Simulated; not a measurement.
# Charge state −1 of P_C in SiC (P6_3mc), part 2 of 2

Wanted: the geometry of P_C at charge −1 in SiC (P6_3mc), and the states that it brings. We take a cell of 108 host atoms with 1 C taken out and 1 P put in.

Plane-wave PAW DFT, r2SCAN; relaxation and single points of a defect supercell at fixed charge in a uniform background.

So far: Set-up; Geometry, r2SCAN.

**3. Single point on the relaxed structure**

Level of this step: plane-wave PAW DFT, r2SCAN; single point of a charged defect supercell on the structure relaxed with r2SCAN; PAW set soft_1.

Defect states can disperse in a cell of this size, so the energy is taken again at a 2×2×2 shifted mesh, on the relaxed structure. This run also reports how far each state near the gap is spread.

The sampling is now a 2×2×2 shifted mesh.

Input file qm1.point/input.yaml:

```yaml
crystal:
  checkpoint: "../qm1.relax.run"
  host: checkpoint
total_charge: -1
basis:
  ecutwfc: 500
  xc_grid: 2
hamiltonian:
  xc: r2scan
  pseudopotentials: { kind: paw, paw: { folder: soft_1 } }
kpoints:
  mp_grid: { grid: [2, 2, 2], shift: [0.5, 0.5, 0.5] }
scf:
  occupations: { method: fermi_dirac, width: 0.01 }
  max_iter: 100
output:
  forces: true
  eigenvalues: true
  charged_corrections:
    epsilon: [7.09, 7.09, 7.35]
    static_epsilon: [10.43, 10.43, 10.95]
    defect_position: [0.555556, 0.444444, 0.541528]
  eigenstates: { localisation: true }
  populations: true
  band_densities: [{ bands: [v1, v1] }, { bands: [c1, c1] }]
  write_density: true
  write_potential: true
  volumetric_format: npy
checkpoint:
  read: "../qm1.relax.run"
  write: "../qm1.point.run"
  compress: false
  write_wavefunctions: false
  write_every: 100000
```

On the command line:

```bash
$ dft run input.yaml --threads 4 --pin off --max-ram 15073MiB --backend cpu --events-out ev --progress --plain --runs-dir out
```

Numbers of over 12 decimals in the logs are rounded to 6 here.

The program printed:

```text
[...]
crystal.checkpoint: the structure is that of <dir>, a `relax` run, at its step 8: its result, under r2scan at a charge of -1 e; 108 atoms read, 0 with a starting moment; crystal.structure_sha256 for this input is
[...]
Crystal: 108 atoms, lattice volume = 1116.095 Å³
Basis set: ecut = 500 eV, 28399 PW (Γ), exchange–correlation on 144×144×240 points (8 copies of the dense FFT grid, shifted against one another)
Bands: 325, of which v1, the nominal top of the filled ones, is band 217 counted from 1 (216 counted from 0)
Symmetry: 1 space group operations
[...]
k-points: 4 of 8 (time reversal used)
[...]
Stability of the state it starts from, as read at its close in the unpolarized treatment: not read negative (Ritz values of 1 − χ₀K, real part plus size of imaginary part, from 0.97 to 1.3, by its mixing steps under no symmetry)
[...]
SCF iter   8: F=-48624.001352 eV  HF=-48624.001352 eV  |F-HF|=5.00e-8  |Δ(HF+E_count)|=   1.45e-7  Δρ=2.05e-6  dr2=9.18e-8  dr2_τ=2.82e-9  ethr=2.30e-11  ⟨swp⟩=14.8  Hψ=10102  notcnv=0
SCF 1 converged in 8 iterations: F = -48624.001352 eV  dr2 = 9.18e-8
[...]
SCF converged after 8 iterations
Free energy (F): -48624.001352 eV
[...]
Internal energy: -48623.994319 eV  (E = F + TS)
E sigma→0 (E₀):  -48623.997836 eV
Entropy (-TS):   -0.007033 eV (-0.065 meV/atom)
Fermi energy:    12.136991 eV
[...]
--- Forces (eV/Å), atoms counted from 1 ---
  atom   1  Si    -0.08329072     0.04049053    -0.00637155
  atom   2  Si     0.05432368    -0.02249895     0.00035323
  [... 8 atoms left out ...]
  atom  11  C     -0.12117811     0.06448887    -0.13417914
  [... 35 atoms left out ...]
  atom  47  C      0.00171516     0.07831047     0.00910361
  [... 3 atoms left out ...]
  atom  51  Si    -0.09496620     0.07379786    -0.23968462
  [... 1 atom left out ...]
  atom  53  Si     0.24239576    -0.00449746     0.17673198
  [... 5 atoms left out ...]
  atom  59  P     -0.01264837    -0.00455334    -0.00555625
  [... 11 atoms left out ...]
  atom  71  C     -0.07513762     0.05935638    -0.07215703
  [... 17 atoms left out ...]
  atom  89  Si     0.05693492    -0.02761280    -0.00917659
  [... 5 atoms left out ...]
  atom  95  C     -0.02722844     0.05545243     0.02202681
  [... 5 atoms left out ...]
  atom 101  Si     0.10995250    -0.20963858     0.18346725
  [... 5 atoms left out ...]
  atom 107  C     -0.12106407     0.07577107    -0.13402896
  [... 1 atom left out ...]
  max |Σ_I F_I| component: 2.74e-2 eV/Å
[...]
F Makov-Payne    = n/a  (the rows are of the electrons' constant alone; dft place-levels tells what screens the charge)
[...]
--- Band table (eV) ---
[...]
[... further k-points left out ...]
--- Löwdin populations: 108 sites ---
  site symbol       q [e]
     0     Si      2.9430
     1     Si      2.9401
  [... 8 atoms left out ...]
    10      C      4.9834
  [... 35 atoms left out ...]
    46      C      4.9845
  [... 3 atoms left out ...]
    50     Si      3.1085
  [... 1 atom left out ...]
    52     Si      3.1020
  [... 5 atoms left out ...]
    58      P      5.1001
  [... 11 atoms left out ...]
    70      C      4.9838
  [... 17 atoms left out ...]
    88     Si      3.1025
  [... 5 atoms left out ...]
    94      C      4.9839
  [... 5 atoms left out ...]
   100     Si      3.1017
  [... 5 atoms left out ...]
   106      C      4.9834
  [... 1 atom left out ...]
  spilling = 0.010893 (of n_electrons = 434.000000)
--- Band densities, each state counted as filled ---
  window                                       electrons  max residual (eV)  cut levels
  bands: [v1, v1]                               2.000000             2.1e-9           0
  bands: [c1, c1]                               2.000000             1.0e-4           0
```

Wall time 75 s (4 threads of Intel Xeon 6975P-C (Granite Rapids), shared host); peak memory 8.2 GiB.

Under r2SCAN at a 2×2×2 shifted mesh the largest force component on this structure is 0.28 eV/Å, so it isn't at rest in these settings.

States next to the filling edge at the first k-point, on the run's own zero (eigenstates.tsv). The participation number counts the atoms that a state is spread over, of 108; bands count from 0.

```csv
spin,band,energy (eV),occupation,participation,largest share on,share
both,211,8.885,2.00,68.7,P59,0.03
both,212,8.986,2.00,72.7,C79,0.03
both,213,9.016,2.00,68.6,C93,0.04
both,214,9.103,2.00,78.9,P59,0.03
both,215,9.234,2.00,80.4,C57,0.03
both,216,12.116,1.77,77.6,Si51,0.04
both,217,12.309,0.00,98.9,Si88,0.02
both,218,12.488,0.00,82.7,Si64,0.02
both,219,12.610,0.00,96.0,P59,0.02
both,220,12.832,0.00,99.9,P59,0.02
both,221,13.334,0.00,96.6,P59,0.02
```

Valence electrons by atom (Löwdin), nearest atoms first, with the excess over far atoms of the same element, which can also hold differences between inequivalent host sites (the log counts sites from 0):

```csv
atom,distance from the centre (Å),electrons,excess
P59,0.04,5.100,-
Si89,2.11,3.103,0.150
Si101,2.15,3.102,0.150
Si53,2.15,3.102,0.150
Si51,2.19,3.109,0.156
C95,3.10,4.984,-0.001
C47,3.11,4.985,-0.001
C107,3.11,4.983,-0.002
```

Electrostatic potential energy in the ac plane at fractional y = 0.444, through the centre, with atoms of Si and C and P within 0.45 Å of it. With pseudopotentials it is smooth inside the atoms' cores, unlike the true potential.

Values in eV, 13 rows by 16 columns, each cell a mean:
```
  7   7  10  12  11   8   7   9  12  12  10   7   8  11  12  11
  6   6  11  13  12   8   4   9  12  12  10   5   7  11  13  11
  5   4   9  11  11   7   4   8  10  10   8   4   6  10  11  10
 10  10   3  -6  -2   9   9   3 -11 -11   0   9   9  -1  -7   2
  9   9  -9 -13 -16   5  11   3 -11 -11   1  11   6 -15 -12 -12
 10  10   1 -18  -7  10  11   0 -22 -22  -1  11  11  -5 -18  -1
  3   2   4  -6   1   6   6   4 -10 -10   4   5   6   2  -6   4
 10  10   9   6   8  10  10  10   6   6  10  10  10   8   6   9
  8   8 -13 -14 -18   4   9  -3 -18 -18  -4   9   5 -18 -14 -14
 11  11   3 -14  -4  10  11   8  -9 -10   7  11  10  -3 -14   2
  4   4   0 -20 -10   5   2   4 -15 -17   4   3   5  -8 -20  -2
  8   8  11  12  12   9   8  10  12  12  11   7   9  12  12  12
  5   5  10  12  12   7   4   8  12  12   9   4   6  11  12  11
```
Columns run along a (9.2 Å; values clipped at the 3rd and 97th percentile), rows up along c (15.1 Å). Atoms in or near the plane, at fractional coordinates: Si at (0.22, 0.33), Si at (0.22, 0.67), C at (0.22, 0.21), C at (0.22, 0.54), Si at (0.55, 0.33), Si at (0.56, 0.69), C at (0.55, 0.21), P at (0.55, 0.54), Si at (0.89, 0.33), Si at (0.89, 0.67), C at (0.89, 0.21), C at (0.89, 0.54).

Valence density in the ac plane at fractional y = 0.444, through the centre, with atoms of Si and C and P within 0.45 Å of it. It is the smooth field of the valence electrons, not physical close to the nuclei.

Ten even steps from '_' (0.0 e/Å³) to '@' (1.6 e/Å³), each cell a mean:
```
........__________......__________........__________
......____________......____________....____________
::----..________..::--::..________..----::________..
--==--::________..--==--..______..::====::..______..
........__________......__________........__________
......____________........________........__________
::::::::........::::::::::......::::::::::::......::
::::::::::____..::::::::::..____::::::::::::..__..::
..__..............______..::--::....____............
______..--++++--..______::==++==::..______::==++==::
......--##@@@@**::....::----..::--::......++@@@@%%==
::..::--**%%%%**--....::==--::--==--....::++%%%%##==
....................................................
......____________....______________....____________
::::::::........::::::::..........::::::::........::
::::::::::____::::::::::::..__..::::::::::::..__..::
....................__..............................
______..--++++--..______..==++++::..______::==++==::
......--**@@@@##--......==%%@@@@++::....::++@@@@%%==
::..::--**%%%%**--::..::==##%%%%++--....::++%%%%##==
..............................................::....
......____________......____________......__________
::----..________..----::..________::----::________..
--====::________::--==--..______..::====::..______..
```
Columns run along a (9.2 Å), rows up along c (15.1 Å). Atoms in or near the plane, at fractional coordinates: Si at (0.22, 0.33), Si at (0.22, 0.67), C at (0.22, 0.21), C at (0.22, 0.54), Si at (0.55, 0.33), Si at (0.56, 0.69), C at (0.55, 0.21), P at (0.55, 0.54), Si at (0.89, 0.33), Si at (0.89, 0.67), C at (0.89, 0.21), C at (0.89, 0.54).

From the caveats of place-levels on the r2SCAN run of this state at a 2×2×2 shifted mesh, each cut to its opening words:

- charge −1: it parts from the run at its places by a charge that spreads by about 3.4 Å along one vector (1.4 Å or more is wide), by its potential at epsilon [7.09, 7.09, [...]
- charge −1: a band-filling correction moves a carrier to the host's band edge, which changes its energy by -0.260 eV
- charge −1: its alignment with the host at atomic sites is doubtful: the mean over the far sites moves by -0.1100 eV from their farther parts to their nearer, more than [...]
- charge −1: the host's ions (past the first shell or, of a walk that freed a part, those that it held) aren't shown at rest: they stand up to 0.069 Å off their sites, 2.20 [...]
- charge −1: its sublattices stand up to 0.0325 Å off the host's, which by the two runs' forces adds about +0.04 eV to its energy against the host's, and moves the band [...]

**4. Results**

```json
{
  "charge": "−1",
  "total moment": "none, the run has no spin polarisation",
  "energy gained in the first finished relaxation of this state as set up": "8.67 eV, from the randomly displaced start",
  "largest displacement from the ideal sites": "0.31 Å",
  "neighbours of P59": "Si 2.14, Si 2.15, Si 2.15, Si 2.17, C 3.09, C 3.10, C 3.10, C 3.11, C 3.12, C 3.12, C 3.12, C 3.13, C 3.13 Å",
  "move of P59 off its site": "0.04 Å",
  "states at the filling edge": "filled in part"
}
```

**Reading.** At charge −1 the cell relaxes by 8.67 eV from its start (a figure that depends in part on that start) in its first finished relaxation; after the last one (r2SCAN) atoms stand up to 0.31 Å from the ideal sites. place-levels (r2SCAN) holds charge −1 at 0 μB (lowest) and 2 μB (0.06 eV over the lowest), and puts (0/−1) at 2.43 eV (with band filling) above the valence top, with a gap of 2.37 eV. The energy fell by 8.668 eV from the randomly displaced start; against the sites as typed, Si51 ends farthest off, by 0.31 Å, once the mean shift is taken out. Against a neutral run at the same places, place-levels reads the difference in charge as wide (3.42 Å where it is widest against the cell, wide from 1.39 Å); the carrier so read can be that of either run. Under r2SCAN at a 2×2×2 shifted mesh, some levels at the filling edge are filled in part, under a smearing of 0.01 eV. Under r2SCAN at a 2×2×2 shifted mesh, the place-levels run that reads this state adds a band-filling term of -0.26 eV, which it does where it finds carriers beyond a band edge of the host. What this leaves open: r2SCAN makes the gap too small and tends to spread out bound carriers; force components of up to 0.28 eV/Å remain in a run at the final settings.

[Logs are printed without paths, hosts, clocks, repeated set-up lines and the standing remarks that a program may print on its own settings, such as how far it seeks lower states.]

[Hosts, paths, dates, database ids (printed as entryN), source tags and the programs' standing remarks are cut or masked in the printed files.]

[A defect's name tells the site on which it was built; relaxed atoms can leave that site.]

[For some hosts the program warned that the k-mesh of the response run may be too coarse for force constants and the static dielectric constant; such warnings are not shown here.]
